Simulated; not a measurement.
# Mo_B (−1) in a 54-atom cell of BP (F-43m), part 2 of 2

Aim: the structure, spin and electronic states of Mo_B in BP (F-43m) with charge −1. The model is a cell of 54 host atoms with 1 B taken out and 1 Mo put in.

Plane-wave PAW DFT, r2SCAN; relaxation and single points of a defect supercell at fixed charge in a uniform background.

So far: Starting point; Relaxation, r2SCAN.

**3. Levels and charges at this geometry**

Level of this step: plane-wave PAW DFT, r2SCAN; single point of a charged defect supercell on the structure relaxed with r2SCAN; PAW set soft_1.

This run also reports how far each state near the gap is spread, and the spin density at the nuclei.

Input file qm1_M4.point/input.yaml:

```yaml
crystal:
  checkpoint: "../qm1_M4.relax.run"
  host: checkpoint
total_charge: -1
basis:
  ecutwfc: 500
  xc_grid: 2
hamiltonian:
  xc: r2scan
  pseudopotentials: { kind: paw, paw: { folder: soft_1 } }
kpoints:
  mp_grid: { grid: [2, 2, 2], shift: [0.5, 0.5, 0.5] }
magnetization:
  spin_polarized: true
  initial_magnetization: 4
  spin_locking: { lock_magnetization: hard }
scf:
  occupations: { method: fixed }
  max_iter: 100
output:
  forces: true
  eigenvalues: true
  charged_corrections:
    epsilon: 9.31
    static_epsilon: 9.42
    defect_position: [0.666667, 0.333333, 0.666667]
  eigenstates: { localisation: true }
  populations: true
  efg: {}
  band_densities: [{ bands: [v1, v1] }, { bands: [c1, c1] }]
  write_density: true
  write_potential: true
  volumetric_format: npy
checkpoint:
  read: "../qm1_M4.relax.run"
  write: "../qm1_M4.point.run"
  compress: false
  write_wavefunctions: false
  write_every: 100000
```

Started as:

```bash
> dft run input.yaml --threads 4 --pin off --max-ram 7536MiB --backend cpu --events-out ev --progress --plain --runs-dir out
```

Numbers of over 12 decimals in the logs are rounded to 6 here.

The log of the run:

```text
[...]
crystal.checkpoint: the structure is that of <dir>, a `relax` run, at its step 10: its result, under r2scan at a charge of -1 e; 54 atoms read, 1 with a starting moment; crystal.structure_sha256 for this input is
Mo: output.efg is read without spin–orbit coupling, which moves field gradients at and beside such atoms by some per cent and up to a factor of two; PAW files take it under magnetization.noncollinear and magnetization.spin_orbit
[...]
Crystal: 54 atoms, lattice volume = 630.129 Å³
Basis set: ecut = 500 eV, 16049 PW (Γ), exchange–correlation on 144×144×144 points (8 copies of the dense FFT grid, shifted against one another)
Bands: 170, of which v1, the nominal top of the filled ones, is band 114 counted from 1 (113 counted from 0)
Symmetry: 1 space group operations
[...]
k-points: 4 of 8 (time reversal used)
[...]
Stability of the state it starts from, as read at its close in the collinear treatment: not read, because the mixer in use, unlike msr1, does not test its closes by its own steps (another_mixer); its run was given moments
Starting moments: Σ|m| = 4 μB on 1 of 54 sites; this step starts from the density that it was given
[...]
SCF iter   1: F=—  HF=-29544.405352 eV  |F-HF|=—  |Δ(HF+E_count)|=         —  Δρ=1.15e-6 (↑1.15e-6 ↓1.12e-6)  dr2=2.11e-8  dr2_τ=2.45e-10  dr2_m=6.64e-11  M=4.000 μB ∫|m|=4.142 μB  β_m=1.20  ethr=2.93e-11  ⟨swp⟩=3.5  Hψ=3223  notcnv=0
[...]
SCF iter   2: F=-29544.405352 eV  HF=-29544.405352 eV  |F-HF|=7.92e-9  |Δ(HF+E_count)|=   6.57e-9  Δρ=8.70e-7 (↑8.70e-7 ↓8.57e-7)  dr2=1.21e-8  dr2_τ=1.38e-10  dr2_m=7.36e-12  M=4.000 μB ∫|m|=4.142 μB  ethr=9.24e-12  ⟨swp⟩=8.2  Hψ=6142  notcnv=0
SCF 1 converged in 2 iterations: F = -29544.405352 eV  dr2 = 1.21e-8
[...]
this state was not tested for a lower state beside it, because the mixer in use, unlike msr1, does not test its closes by its own steps (another_mixer; see scf.mixing.algorithm and scf.lower_state_search)
SCF converged after 2 iterations
Magnetization: 4.0000 μB (116.0000 up, 112.0000 down)
Absolute magnetization: 4.1465 μB (∫|ρ↑−ρ↓|, with the PAW one-centre terms)
[...]
Per-site moments (μB) at R_I (Å): [(0.00258278, 0.809543), (0.014430, 0.799704), (0.00616748, 0.809158), [... 51 left out ...]
Free energy (F): -29544.405352 eV
[...]
Internal energy: -29544.405352 eV  (E = F + TS)
E sigma→0 (E₀):  -29544.405352 eV
Fermi energy:    11.108294 (↑ 11.503044, ↓ 9.263599) eV
[...]
--- Forces (eV/Å), atoms counted from 1 ---
  atom   1  B     -0.00080997    -0.00086250    -0.00150163
  atom   2  P     -0.00051589    -0.00081412     0.00007490
  [... 19 atoms left out ...]
  atom  22  P     -0.00054906    -0.00303692     0.00322242
  [... 1 atom left out ...]
  atom  24  P     -0.00125727    -0.00043068    -0.00030068
  atom  25  B     -0.00071928     0.00013140    -0.00008524
  [... 2 atoms left out ...]
  atom  28  P      0.00073574    -0.00086097     0.00114055
  [... 6 atoms left out ...]
  atom  35  B      0.00005935    -0.00098187    -0.00034671
  [... 1 atom left out ...]
  atom  37  B      0.00239471    -0.00027909     0.00017051
  [... 2 atoms left out ...]
  atom  40  P     -0.00038213     0.00137177     0.00037005
  [... 2 atoms left out ...]
  atom  43  B      0.00017468     0.00183662     0.00066201
  [... 3 atoms left out ...]
  atom  47  Mo    -0.00095558    -0.00155459    -0.00133466
  [... 5 atoms left out ...]
  atom  53  B     -0.00061501     0.00016383     0.00020495
  [... 1 atom left out ...]
  max |Σ_I F_I| component: 7.10e-3 eV/Å
--- PAW observables at the nuclei: V_zz in 10²¹ V/m², potentials from the cell's mean, atoms counted from 1 ---
  [... 42 lines on atoms farther from the defect left out ...]
  atom  22  P  V_zz =    -7.533371   η = 0.0031   by run symmetry: allowed
            electrostatic potential = -1496.497419 V   contact ρ = 16084.778654 e/Å³   contact ρ_s (e/Å³): all electrons +1.345743, valence +1.304369
  [... 2 lines on atoms farther from the defect left out ...]
  atom  24  P  V_zz =    -4.647371   η = 0.1493   by run symmetry: allowed
[...]
atom  25  B  V_zz =    +0.098337   η = 0.9036   by run symmetry: allowed
[...]
atom  28  P  V_zz =    -4.686321   η = 0.1489   by run symmetry: allowed
[...]
atom  35  B  V_zz =    +0.096982   η = 0.8886   by run symmetry: allowed
[...]
atom  37  B  V_zz =    +0.100758   η = 0.8845   by run symmetry: allowed
[...]
atom  40  P  V_zz =    -4.658158   η = 0.1493   by run symmetry: allowed
[...]
atom  43  B  V_zz =    -0.225180   η = 0.3065   by run symmetry: allowed
[...]
atom  47  Mo V_zz =   -13.050003   η = 0.0166   by run symmetry: allowed
[...]
atom  53  B  V_zz =    -0.225083   η = 0.2150   by run symmetry: allowed
[...]
--- Charged-cell corrections in eV (Makov–Payne, q = -1.000 e, ε = 9.310 of the electrons, 9.420 with the ions) ---
[...]
E_corr1          = +0.260537  (monopole, q²α_M/2εL)
  F Makov-Payne    = n/a  (the rows are of the electrons' constant alone; dft place-levels tells what screens the charge)
[...]
--- Band table (eV; the first three rows and the last of 8) ---
[...]
[... further k-points left out ...]
--- Löwdin populations: 54 sites ---
  site symbol       q [e]    m [muB]
     0      B      3.6479     0.0085
     1      P      4.2895     0.0357
  [... 19 atoms left out ...]
    21      P      4.5361     0.1970
  [... 1 atom left out ...]
    23      P      4.4844    -0.0130
    24      B      3.6729     0.0590
  [... 2 atoms left out ...]
    27      P      4.4856    -0.0134
  [... 6 atoms left out ...]
    34      B      3.6695     0.0531
  [... 1 atom left out ...]
    36      B      3.6719     0.0572
  [... 2 atoms left out ...]
    39      P      4.4847    -0.0131
  [... 2 atoms left out ...]
    42      B      3.6876     0.0698
  [... 3 atoms left out ...]
    46     Mo     13.7507     2.2436
  [... 5 atoms left out ...]
    52      B      3.6879     0.0701
  [... 1 atom left out ...]
  spilling = 0.009124 (of n_electrons = 228.000000)
--- Band densities, each state counted as filled ---
  window                                       electrons  max residual (eV)  cut levels
  bands: [v1, v1]                    1.000000 + 1.000000             2.7e-5           2
  bands: [c1, c1]                    1.000000 + 1.000000             2.4e-5           0
```

Elapsed: 69 s, on 4 threads of Arm Neoverse V1, shared host; peak memory 3.1 GiB.

From eigenstates.tsv, first k-point; energies on the run's zero. The participation number counts the atoms that a state is spread over, of 54; bands count from 0.

```csv
spin,band,energy (eV),occupation,participation,largest share on,share
down,106,8.301,1.00,39.5,P22,0.06
down,107,8.565,1.00,34.4,Mo47,0.08
down,108,8.573,1.00,34.4,Mo47,0.08
down,109,9.054,1.00,11.8,Mo47,0.22
down,110,9.257,1.00,48.0,Mo47,0.06
down,111,9.264,1.00,48.0,Mo47,0.06
down,112,10.713,0.00,4.9,Mo47,0.44
down,113,10.714,0.00,4.9,Mo47,0.44
down,114,11.053,0.00,17.5,Mo47,0.15
down,115,11.648,0.00,46.8,Mo47,0.05
down,116,11.649,0.00,47.0,Mo47,0.05
up,110,8.901,1.00,6.1,Mo47,0.39
up,111,8.902,1.00,6.0,Mo47,0.39
up,112,9.242,1.00,33.3,Mo47,0.12
up,113,9.243,1.00,33.3,Mo47,0.12
up,114,10.384,1.00,12.9,Mo47,0.18
up,115,11.503,1.00,50.2,P8,0.03
up,116,11.531,0.00,50.3,P18,0.03
up,117,11.654,0.00,48.5,P14,0.03
up,118,11.740,0.00,46.1,P46,0.03
up,119,11.755,0.00,46.2,P42,0.03
up,120,12.022,0.00,48.4,B21,0.04
```

Under r2SCAN at the first k-point of a 2×2×2 shifted mesh, the highest filled state is spin up, spread over 50 of 54 atoms, and the lowest empty one, 0.79 eV below it, is spin down, spread over 5 of 54 atoms.

Löwdin populations of the atoms near the centre, and their excess over far atoms of the same element, which can also hold differences between inequivalent host sites (the log counts sites from 0):

```csv
atom,distance from the centre (Å),electrons,excess
Mo47,0.35,13.751,-
P28,2.13,4.486,0.189
P24,2.13,4.484,0.188
P40,2.15,4.485,0.188
P22,2.59,4.536,0.239
B35,3.23,3.670,0.018
B25,3.23,3.673,0.021
B43,3.23,3.688,0.036
```

The largest moments in the atoms' spheres: Mo47 1.27, P22 0.06, B53 0.04, B11 0.04, B43 0.04, B45 0.03 μB.

Isotropic hyperfine couplings from the contact spin densities (Fermi contact term with core polarisation, no dipolar part), the largest:

```csv
atom,isotope,distance from the centre (Å),contact spin density (e/Å³),A (MHz)
P22,31P,2.59,1.35,90.3
P16,31P,4.94,0.833,55.9
P32,31P,4.95,0.761,51.1
P20,31P,4.92,0.742,49.8
P4,31P,4.93,0.698,46.8
P2,31P,4.94,0.598,40.1
P34,31P,4.92,0.591,39.7
P40,31P,2.15,-0.496,-33.3
P24,31P,2.13,-0.496,-33.3
P28,31P,2.13,-0.495,-33.2
```

Spin density in the ac plane at fractional y = 0.333, through the centre, with atoms of B and Mo within 0.45 Å of it.

Ten even steps from '_' (-0.01 e/Å³) to '@' (0.47 e/Å³), each cell a mean:
```
______________________________________________________
______________________________________________________
______________________________________________________
______________________________________________________
____________________________....______________________
__________________________..::----::..________________
__________________________..::**%%++--::..____________
____________________________..::##@@**--..____________
______________________________::%%@@@@**::..__________
______________________________..**##**@@++..__________
________________________________..::::====..__________
______________________________________..::..__________
______________________________________________________
______________________________________________________
______________________________________________________
______________________________________________________
______________________________________________________
______________________________________________________
______________________________________________________
______________________________________________________
______________________________________________________
______________________________________________________
______________________________________________________
______________________________________________________
```
Columns run along a (9.6 Å), rows up along c (9.6 Å). Atoms in or near the plane, at fractional coordinates: B at (0.00, 0.00), B at (0.01, 0.33), B at (0.00, 0.67), B at (0.33, 0.00), B at (0.34, 0.33), B at (0.32, 0.67), B at (0.67, 0.00), B at (0.67, 0.32), Mo at (0.65, 0.65).

Valence density in the ac plane at fractional y = 0.333, through the centre, with atoms of B and Mo within 0.45 Å of it. It is the smooth field of the valence electrons, not physical close to the nuclei.

Ten steps, logarithmic in the rise over the least value, from '0' (0.1 e/Å³) to '9' (6.6 e/Å³), each cell a mean:
```
455444455455444455455444455
444554454444444454444554455
333344444333344444333344444
321234444321234444211234444
310013454310023444210013454
421012455421013555320002345
442112445432124788642112345
444333454443224799974223344
455444455454333699986444455
444554455444444478986444455
433444444334444445765444444
321234444322344443333234444
320013454311234443211123444
431002455421123444321012345
442112345442112345432112345
444333444444333444444333344
455444455455444455455444455
444554455444554455545554455
333444444333444444433444444
321234444321234444322234444
310013454310013454320013454
421002455421012455421002345
442112345443222345542112345
444333444444333444444333444
```
Columns run along a (9.6 Å), rows up along c (9.6 Å). Atoms in or near the plane, at fractional coordinates: B at (0.00, 0.00), B at (0.01, 0.33), B at (0.00, 0.67), B at (0.33, 0.00), B at (0.34, 0.33), B at (0.32, 0.67), B at (0.67, 0.00), B at (0.67, 0.32), Mo at (0.65, 0.65).

Electrostatic potential energy in the ac plane at fractional y = 0.333, through the centre, with atoms of B and Mo within 0.45 Å of it. With pseudopotentials it is smooth inside the atoms' cores, unlike the true potential.

Values in eV, 13 rows by 16 columns, each cell a mean:
```
-22  -5   0  -7  -2 -17 -11   2  -9  -3 -11 -20   2  -3  -5  -5
  8   9   4 -16 -12   6   9   8  -4  -9   5   9   9  -2 -20  -4
  9  12  11   6   1   7  12  11   7   3   7  12  12  10   3   2
-11   9  11   8 -15 -16   6  10  -1 -25 -21   0  11  12   6 -18
-29  -5   3   1  -8 -28 -11   8   3 -26 -33 -28   2   7   4 -13
  2   5  -1 -21  -8   3   4   4   2  -1 -19 -24  -1   2 -14  -4
  8  12  10  -1  -4   7  11   7   0   4   8   6   9   9  -1  -3
  1  11  12   9  -4  -4   9  11   9   2  -3   7  11  12   7  -6
-30  -2   7   6 -11 -31 -12   8   7  -1 -29 -21   5   7   5 -21
-10  -2  -1 -16  -4  -5  -5   3 -12  -9  -5 -14   2  -7 -14  -1
  9  11   8  -8 -10   6  11   9  -4 -15   1  10  10   3 -13  -4
  7  12  12   8   1   4  11  12  10   3   1   9  12  11   6   0
-22   4  10   8 -15 -28  -4   9   8  -3 -28 -14   8  10   5 -24
```
Columns run along a (9.6 Å; values clipped at the 3rd and 97th percentile), rows up along c (9.6 Å). Atoms in or near the plane, at fractional coordinates: B at (0.00, 0.00), B at (0.01, 0.33), B at (0.00, 0.67), B at (0.33, 0.00), B at (0.34, 0.33), B at (0.32, 0.67), B at (0.67, 0.00), B at (0.67, 0.32), Mo at (0.65, 0.65).

From the caveats of place-levels on the r2SCAN run of this state at a 2×2×2 shifted mesh, each cut to its opening words:

- charge −1 (4 μB): it parts from the run at its places by a charge that spreads by about 2.2 Å along one vector (1.4 Å or more is wide), by its potential at epsilon 9.31, taken [...]
- charge −1 (4 μB): its alignment with the host at atomic sites is doubtful: the mean over the far sites moves by +0.0503 eV from their farther parts to their nearer, more than [...]
- charge −1 (4 μB): its moments are held at its close (magnetization.spin_locking), by a field of 0.395 eV a Bohr magneton, and its energy and levels are of the state that this [...]
- charge −1 (4 μB): flagged: stability check not made

**4. What came out**

```json
{
 "charge": "−1",
 "total moment": "4.00 μB, locked in the input",
 "energy over the lowest state of this charge, uncorrected": "1.39 eV",
 "energy gained in the first finished relaxation of this state as set up": "7.15 eV, from the randomly displaced start",
 "largest displacement from the ideal sites": "0.64 Å",
 "neighbours of Mo47": "P 2.24, P 2.28, P 2.28, P 2.28, B 2.98, B 2.98, B 2.98 Å",
 "move of Mo47 off its site": "0.36 Å",
 "highest filled state at the first k-point": "spin up, spread over 50 of 54 atoms",
 "lowest empty state at the first k-point": "0.79 eV below it, spin down, spread over 5 of 54 atoms"
}
```

In words: At charge −1 the cell relaxes by 7.15 eV from its start (a figure that depends in part on that start) in its first finished relaxation; after the last one (r2SCAN) atoms stand up to 0.64 Å from the ideal sites; at the first k-point the highest filled state is spread over 50 of 54 atoms and the lowest empty one lies 0.79 eV below it. place-levels (r2SCAN) holds charge −1 at 0 μB (lowest), 2 μB (0.63 eV over the lowest) and 4 μB (1.31 eV over the lowest), and puts (0/−1) at 1.23 eV above the valence top, with a gap of 1.41 eV. Another run of this charge, with another spin or start, lies 1.39 eV lower under r2SCAN at a 2×2×2 shifted mesh, so this is not the ground state. The energy fell by 7.152 eV from the randomly displaced start; against the sites as typed, P22 ends farthest off, by 0.64 Å, once the mean shift is taken out. Keep in mind: r2SCAN makes the gap too small and tends to spread out bound carriers.

[Logs are printed without paths, hosts, clocks, repeated set-up lines and the standing remarks that a program may print on its own settings, such as how far it seeks lower states.]

[Hosts, paths, dates, database ids (printed as entryN), source tags and the programs' standing remarks are cut or masked in the printed files.]

[A defect's name tells the site on which it was built; relaxed atoms can leave that site.]

[For some hosts the program warned that the k-mesh of the response run may be too coarse for force constants and the static dielectric constant; such warnings are not shown here.]
